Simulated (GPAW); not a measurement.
Planning a run of GPAW 26.7.0 on AlP (F-43m). The input:

```python
import json
import numpy as np
from gpaw.mpi import world
from gpaw.response.g0w0 import G0W0

gw = G0W0('full.gpw',
    filename='gw',
    kpts=[0, 5],
    bands=(2, 6),
    ecut=150,
    nbands=168,
    integrate_gamma='WS',
    frequencies={'type': 'nonlinear', 'domega0': 0.1, 'omega2': 15.0},
    eta=0.1,
    nblocksmax=True)
gw.calculate()
res = {mode: {k: v for k, v in r.items() if k != 'sigma_eskwn'}
       for mode, r in gw.all_results.items()}

if world.rank == 0:
    with open('result.json', 'w') as f:
        json.dump(res, f, default=lambda x: x.tolist())
```

The database entry behind the starting cell differs from later determinations by our own check (0.1 to 0.3 % short, probably kX units), so it need not match the best structure at ambient conditions.

```sh
mpirun -n 4 gpaw python run.py
```

The stored states that it reads are on a 4×4×4 mesh. The structure is cubic, space group F-43m (No. 216). Conventional cell: a = 5.451 Å, b = 5.451 Å, c = 5.451 Å, α = 90.00°, β = 90.00°, γ = 90.00°. Nearest to Al lie 4 P at 2.36 Å. P has 4 Al at 2.36 Å nearest. Farther neighbours are not listed.

Question: How long will it take on 4 MPI ranks of Arm Neoverse V1, shared host, and how much memory?

It took 89 s; on shared hardware allow 44 s to 3 min. Peak host memory was 1.6 GiB.

The screening grows as filled bands × empty bands × pairs of k points, times the square of the screening basis for the matrix.

[Paths, hosts, dates, memory and timing lines, banners, echoed tables and standing remarks are left out of the program output.]

[Logs are printed without paths, hosts, clocks, repeated set-up lines and the standing remarks that a program may print on its own settings, such as how far it seeks lower states.]

[Runs of the session that timed out or met a known fault of the program may be left out.]

[Hosts, paths, dates, database ids (printed as entryN), source tags and the programs' standing remarks are cut or masked in the printed files.]
